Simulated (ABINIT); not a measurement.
# Beyond one shot: LiBH4 (F-43m), part 3 of 3

Aim: iterate the self-energy on LiBH4 (F-43m) and follow the gap from cycle to cycle.

ABINIT 10.8.3; PBEsol and many-body steps on it, plane waves. Known limits of the many-body steps: not at the basis limit; coarse k mesh.

So far. Step 11 (QSGW, cycle 3): Against the cycle before, the gap moves by +0.071 eV.

**13. Screening, 4×4×4 mesh, 40 bands, screening to 108.8 eV**

This step: RPA screening on PBEsol from quasiparticle energies and orbitals, plane waves, norm-conserving pseudopotentials.

File run.abi:

```
acell 3*1.0 Angstrom
rprim 
  0.000000000000 2.855319000000 2.855319000000
  2.855319000000 0.000000000000 2.855319000000
  2.855319000000 2.855319000000 -0.000000000000
ntypat 3
znucl 3 5 1
natom 6
typat 1 2 3 3 3 3
xred 
  0.000000000000 0.000000000000 0.000000000000
  0.500000000000 0.500000000000 0.500000000000
  0.376786667500 0.376786667500 0.376786667500
  0.869639997500 0.376786667500 0.376786667500
  0.376786667500 0.376786667500 0.869639997500
  0.376786667500 0.869639997500 0.376786667500
pp_dirpath "pseudos"
pseudos "Li.upf, B.upf, H.upf"
ecut 34
ngkpt 4 4 4
nshiftk 1
shiftk 0 0 0
kptopt 1
chksymbreak 0
istwfk *1
occopt 1
irdwfk 1
optdriver 3
nband 40
ecuteps 4
inclvkb 2
awtr 1
symchi 1
irdqps 1
gwcalctyp 28
nqptdm 7
qptdm 
  0.2500000000 0.0000000000 0.0000000000
  0.5000000000 0.0000000000 0.0000000000
  0.2500000000 0.2500000000 0.0000000000
  0.5000000000 0.2500000000 0.0000000000
  -0.2500000000 0.2500000000 0.0000000000
  0.5000000000 0.5000000000 0.0000000000
  -0.2500000000 0.5000000000 0.2500000000
indata_prefix "in"
outdata_prefix "out"
tmpdata_prefix "tmp"
```

File mrgscr.stdin:

```
2
merged
q0_SCR
out_SCR
1
```

The run is started by

```console
$ OMP_NUM_THREADS=1 mpirun -n 4 abinit run.abi > log; mrgscr < mrgscr.stdin
```

Numbers of over 12 decimals in the logs are rounded to 6 here.

The program printed:

```text
.Version 10.8.3 of ABINIT. v10.8.2 released Aug 2026.

 Symmetries : space group F-4 3 m (#216); Bravais cF (face-center cubic)
[... echo of the input left out ...]
== DATASET  1 ==================================================================
-   mpi_nproc: 4, omp_nthreads: 1 (-1 if OMP is not activated)

--- !DatasetInfo
iteration_state: {dtset: 1, }
dimensions: {natom: 6, nkpt: 8, mband: 40, nsppol: 1, nspinor: 1, nspden: 1, mpw: 2996, }
cutoff_energies: {ecut:  34.0, pawecutdg:  -1.0, }
[...]
q-point number  1        q = ( 0.250000, 0.000000, 0.000000) [r.l.u.]
--------------------------------------------------------------------------------
[... chi0 elements left out ...]
  Average fulfillment of the sum rule on Im[epsilon] for q-point    2 :     98.87  [%]

--------------------------------------------------------------------------------
  q-point number  2        q = ( 0.500000, 0.000000, 0.000000) [r.l.u.]
--------------------------------------------------------------------------------
[... chi0 elements left out ...]
  Average fulfillment of the sum rule on Im[epsilon] for q-point    3 :     87.42  [%]

 [... 5 further q-points ...]
```

Run time: 4 s. Hardware: 4 MPI ranks of Arm Neoverse V2, shared host; peak memory 0.43 GiB.

This step gave:

```yaml
plasma_frequency: 17.21 eV
plane_waves_in_the_screening_matrix: 113
```

This screening reads the quasiparticle levels of the cycle before.

**14. QSGW, cycle 4**

This step: QSGW on PBEsol, plane waves, norm-conserving pseudopotentials.

run.abi: that of step 13 with these lines changed.

```diff
@@ -27,12 +27,10 @@
 irdwfk 1
-optdriver 3
+optdriver 4
 nband 40
-ecuteps 4
-inclvkb 2
-awtr 1
-symchi 1
-irdqps 1
 gwcalctyp 28
-nqptdm 7
-qptdm 
+ecutsigx 34
+symsigma 0
+nkptgw 8
+kptgw 
+  0.0000000000 0.0000000000 0.0000000000
   0.2500000000 0.0000000000 0.0000000000
@@ -44,2 +42,15 @@
   -0.2500000000 0.5000000000 0.2500000000
+bdgw 
+  1 13
+  1 13
+  1 13
+  1 13
+  1 13
+  1 13
+  1 13
+  1 13
+ecuteps 4
+irdscr 1
+ppmodel 1
+irdqps 1
 indata_prefix "in"
```

The run is started by

```console
$ OMP_NUM_THREADS=1 mpirun -n 4 abinit run.abi > log
```

The program printed:

```text
.Version 10.8.3 of ABINIT. v10.8.2 released Aug 2026.

 Symmetries : space group F-4 3 m (#216); Bravais cF (face-center cubic)
[... echo of the input left out ...]
== DATASET  1 ==================================================================
-   mpi_nproc: 4, omp_nthreads: 1 (-1 if OMP is not activated)

--- !DatasetInfo
iteration_state: {dtset: 1, }
dimensions: {natom: 6, nkpt: 8, mband: 40, nsppol: 1, nspinor: 1, nspden: 1, mpw: 2996, }
cutoff_energies: {ecut:  34.0, pawecutdg:  -1.0, }
[...]
.  kptgw no:  3; Maximum DeltaE = (  -0.031  -0.003) for band index:  2
[...]
.  kptgw no:  7; Maximum DeltaE = (  -0.036  -0.004) for band index:  2
.  kptgw no:  8; Maximum DeltaE = (  -0.031   0.001) for band index:  2

== END DATASET(S) ==============================================================
================================================================================

 -outvars: echo values of variables after computation  --------
           etotal      0.0000000000E+00
            nband          40
             nkpt           8
          spgroup         216
 [... the other variables as echoed above ...]

 Calculation completed.
```

The job ended after 36 s (4 MPI ranks; peak memory 1.1 GiB).

This step gave:

- quasiparticle gap on the mesh: 9.512 eV
- gap of the density functional on the mesh: 5.992 eV
- k of the valence top: 0, 0, 0
- k of the conduction bottom: 0.5, 0.5, 0
- least direct quasiparticle gap on the computed points: 9.921 eV

Against the cycle before, the gap moves by +0.031 eV.

**15. Screening, 4×4×4 mesh, 40 bands, screening to 108.8 eV**

This step: RPA screening on PBEsol, plane waves, norm-conserving pseudopotentials.

File run.abi:

```
acell 3*1.0 Angstrom
rprim 
  0.000000000000 2.855319000000 2.855319000000
  2.855319000000 0.000000000000 2.855319000000
  2.855319000000 2.855319000000 -0.000000000000
ntypat 3
znucl 3 5 1
natom 6
typat 1 2 3 3 3 3
xred 
  0.000000000000 0.000000000000 0.000000000000
  0.500000000000 0.500000000000 0.500000000000
  0.376786667500 0.376786667500 0.376786667500
  0.869639997500 0.376786667500 0.376786667500
  0.376786667500 0.376786667500 0.869639997500
  0.376786667500 0.869639997500 0.376786667500
pp_dirpath "pseudos"
pseudos "Li.upf, B.upf, H.upf"
ecut 34
ngkpt 4 4 4
nshiftk 1
shiftk 0 0 0
kptopt 1
chksymbreak 0
istwfk *1
occopt 1
irdwfk 1
optdriver 3
nband 40
ecuteps 4
inclvkb 2
awtr 1
symchi 1
gwcalctyp 28
mbpt_sciss 3.656 eV
nqptdm 1
qptdm 
  0 0 0
indata_prefix "in"
outdata_prefix "out"
tmpdata_prefix "tmp"
```

The program printed:

```text
.Version 10.8.3 of ABINIT. v10.8.2 released Aug 2026.

 Symmetries : space group F-4 3 m (#216); Bravais cF (face-center cubic)
[... echo of the input left out ...]
== DATASET  1 ==================================================================
-   mpi_nproc: 4, omp_nthreads: 1 (-1 if OMP is not activated)

--- !DatasetInfo
iteration_state: {dtset: 1, }
dimensions: {natom: 6, nkpt: 8, mband: 40, nsppol: 1, nspinor: 1, nspden: 1, mpw: 2996, }
cutoff_energies: {ecut:  34.0, pawecutdg:  -1.0, }
[...]
[... chi0 elements left out ...]
 For q-point:  0.000010 0.000020 0.000030
  dielectric constant =   2.3840
  dielectric constant without local fields =   2.6015

  Average fulfillment of the sum rule on Im[epsilon] for q-point    1 :     72.43  [%]
[... wings left out ...]
== END DATASET(S) ==============================================================
================================================================================

 -outvars: echo values of variables after computation  --------
           etotal      0.0000000000E+00
            nband          40
             nkpt           8
          spgroup         216
 [... the other variables as echoed above ...]

 Calculation completed.
```

Wall time 2.4 s (4 MPI ranks); peak memory 0.12 GiB; 9.4 s of CPU time.

Numbers from this step:

* ε∞ with local fields, on this mesh, along the program's q direction: 2.384
* the same without local fields: 2.602
* plasma frequency: 17.21 eV
* plane waves in the screening matrix: 113

This screening uses the functional's bands under a rigid shift, the mean opening of the cycle before.

**16. Screening, 4×4×4 mesh, 40 bands, screening to 108.8 eV**

This step: RPA screening on PBEsol from quasiparticle energies and orbitals, plane waves, norm-conserving pseudopotentials.

run.abi: that of step 15 with these lines changed.

```diff
@@ -33,7 +33,13 @@
 symchi 1
+irdqps 1
 gwcalctyp 28
-mbpt_sciss 3.656 eV
-nqptdm 1
+nqptdm 7
 qptdm 
-  0 0 0
+  0.2500000000 0.0000000000 0.0000000000
+  0.5000000000 0.0000000000 0.0000000000
+  0.2500000000 0.2500000000 0.0000000000
+  0.5000000000 0.2500000000 0.0000000000
+  -0.2500000000 0.2500000000 0.0000000000
+  0.5000000000 0.5000000000 0.0000000000
+  -0.2500000000 0.5000000000 0.2500000000
 indata_prefix "in"
```

mrgscr.stdin is that of step 13.

The run is started by

```console
$ OMP_NUM_THREADS=1 mpirun -n 4 abinit run.abi > log; mrgscr < mrgscr.stdin
```

The program printed:

```text
.Version 10.8.3 of ABINIT. v10.8.2 released Aug 2026.

 Symmetries : space group F-4 3 m (#216); Bravais cF (face-center cubic)
[... echo of the input left out ...]
== DATASET  1 ==================================================================
-   mpi_nproc: 4, omp_nthreads: 1 (-1 if OMP is not activated)

--- !DatasetInfo
iteration_state: {dtset: 1, }
dimensions: {natom: 6, nkpt: 8, mband: 40, nsppol: 1, nspinor: 1, nspden: 1, mpw: 2996, }
cutoff_energies: {ecut:  34.0, pawecutdg:  -1.0, }
[...]
q-point number  1        q = ( 0.250000, 0.000000, 0.000000) [r.l.u.]
--------------------------------------------------------------------------------
[... chi0 elements left out ...]
  Average fulfillment of the sum rule on Im[epsilon] for q-point    2 :     98.91  [%]

--------------------------------------------------------------------------------
  q-point number  2        q = ( 0.500000, 0.000000, 0.000000) [r.l.u.]
--------------------------------------------------------------------------------
[... chi0 elements left out ...]
  Average fulfillment of the sum rule on Im[epsilon] for q-point    3 :     87.46  [%]

 [... 5 further q-points ...]
```

The job ended after 4 s (4 MPI ranks; peak memory 0.43 GiB; 16 s of CPU time).

Numbers from this step:

| Property | Result |
| --- | --- |
| plasma frequency | 17.21 eV |
| plane waves in the screening matrix | 113 |

This screening reads the quasiparticle levels of the cycle before.

**17. QSGW, cycle 5**

This step: QSGW on PBEsol, plane waves, norm-conserving pseudopotentials.

run.abi: that of step 16 with these lines changed.

```diff
@@ -27,12 +27,10 @@
 irdwfk 1
-optdriver 3
+optdriver 4
 nband 40
-ecuteps 4
-inclvkb 2
-awtr 1
-symchi 1
-irdqps 1
 gwcalctyp 28
-nqptdm 7
-qptdm 
+ecutsigx 34
+symsigma 0
+nkptgw 8
+kptgw 
+  0.0000000000 0.0000000000 0.0000000000
   0.2500000000 0.0000000000 0.0000000000
@@ -44,2 +42,15 @@
   -0.2500000000 0.5000000000 0.2500000000
+bdgw 
+  1 13
+  1 13
+  1 13
+  1 13
+  1 13
+  1 13
+  1 13
+  1 13
+ecuteps 4
+irdscr 1
+ppmodel 1
+irdqps 1
 indata_prefix "in"
```

The run is started by

```console
$ OMP_NUM_THREADS=1 mpirun -n 4 abinit run.abi > log
```

The program printed:

```text
.Version 10.8.3 of ABINIT. v10.8.2 released Aug 2026.

 Symmetries : space group F-4 3 m (#216); Bravais cF (face-center cubic)
[... echo of the input left out ...]
== DATASET  1 ==================================================================
-   mpi_nproc: 4, omp_nthreads: 1 (-1 if OMP is not activated)

--- !DatasetInfo
iteration_state: {dtset: 1, }
dimensions: {natom: 6, nkpt: 8, mband: 40, nsppol: 1, nspinor: 1, nspden: 1, mpw: 2996, }
cutoff_energies: {ecut:  34.0, pawecutdg:  -1.0, }
[...]
.  kptgw no:  3; Maximum DeltaE = (  -0.015   0.001) for band index:  1
[...]
.  kptgw no:  7; Maximum DeltaE = (   0.035   0.004) for band index: 13
.  kptgw no:  8; Maximum DeltaE = (   0.016  -0.001) for band index: 12

== END DATASET(S) ==============================================================
================================================================================

 -outvars: echo values of variables after computation  --------
           etotal      0.0000000000E+00
            nband          40
             nkpt           8
          spgroup         216
 [... the other variables as echoed above ...]

 Calculation completed.
```

Elapsed: 35 s, on 4 MPI ranks; peak memory 1.1 GiB; 2.4 min of CPU time.

Numbers from this step:

```
quasiparticle gap on the mesh                         : 9.512 eV
gap of the density functional on the mesh             : 5.992 eV
k of the valence top                                  : 0, 0, 0
k of the conduction bottom                            : 0.5, 0.5, 0
least direct quasiparticle gap on the computed points : 9.922 eV
```

Against the cycle before, the gap moves by +0.000 eV.

**18. The runs together**

Times are wall times on 4 MPI ranks of Arm Neoverse V2, shared host, good to a factor of about two. A run's time includes the screening step that it read.

```csv
run,mesh,bands,screening cutoff (eV),DFT gap (eV),gap on the mesh (eV),direct (eV),ε∞ used,time
G0W0,4×4×4,40,108.8,5.992,8.386,8.727,2.90,7.6 s
"QSGW, cycle 1",4×4×4,40,108.8,5.992,8.845,9.252,2.90,39 s
"QSGW, cycle 2",4×4×4,40,108.8,5.992,9.410,9.804,2.46,42 s
"QSGW, cycle 3",4×4×4,40,108.8,5.992,9.481,9.894,2.40,41 s
"QSGW, cycle 4",4×4×4,40,108.8,5.992,9.512,9.921,2.39,42 s
"QSGW, cycle 5",4×4×4,40,108.8,5.992,9.512,9.922,2.38,42 s
```

**19. Results**

* G0W0: 8.386 eV
* QSGW, cycle 1: 8.845 eV
* QSGW, cycle 2: 9.410 eV
* QSGW, cycle 3: 9.481 eV
* QSGW, cycle 4: 9.512 eV
* QSGW, cycle 5: 9.512 eV
* known limits: not at the basis limit; coarse k mesh

Only the bands that the input lists are updated; the others, empty or deep, keep the functional's energies or take a rigid shift. QSGW ends at 9.51 eV, +1.13 eV from G0W0, after 5 cycles that took 3.4 min beside the first screening; the last moved the gap by 0.000 eV. Bands and cutoff are finite, so the gap is not at the basis limit. The miss can reach some tenths of an eV and take either sign; the mesh is an error of its own. The 4×4×4 mesh is coarse for this cell, which bears on the long-range parts of exchange and screening. In the updated screening the q = 0 part is built from Kohn-Sham bands under a rigid shift, the other q from the quasiparticle levels.

[Paths, hosts, dates, memory and timing lines, banners, echoed tables and standing remarks are left out of the program output.]

[Logs are printed without paths, hosts, clocks, repeated set-up lines and the standing remarks that a program may print on its own settings, such as how far it seeks lower states.]

[Runs of the session that timed out or met a known fault of the program may be left out.]

[Hosts, paths, dates, database ids (printed as entryN), source tags and the programs' standing remarks are cut or masked in the printed files.]

[G0W0 gaps are taken among the corrected bands and points alone; a level outside them can change the order at an edge.]

[Where the unnamed code stands beside ABINIT at settings called matched, ABINIT's density can come from a denser mesh and the files from another edition; pairs whose starting gaps differed by over 0.03 eV were left out, so agreement reads better than it is.]
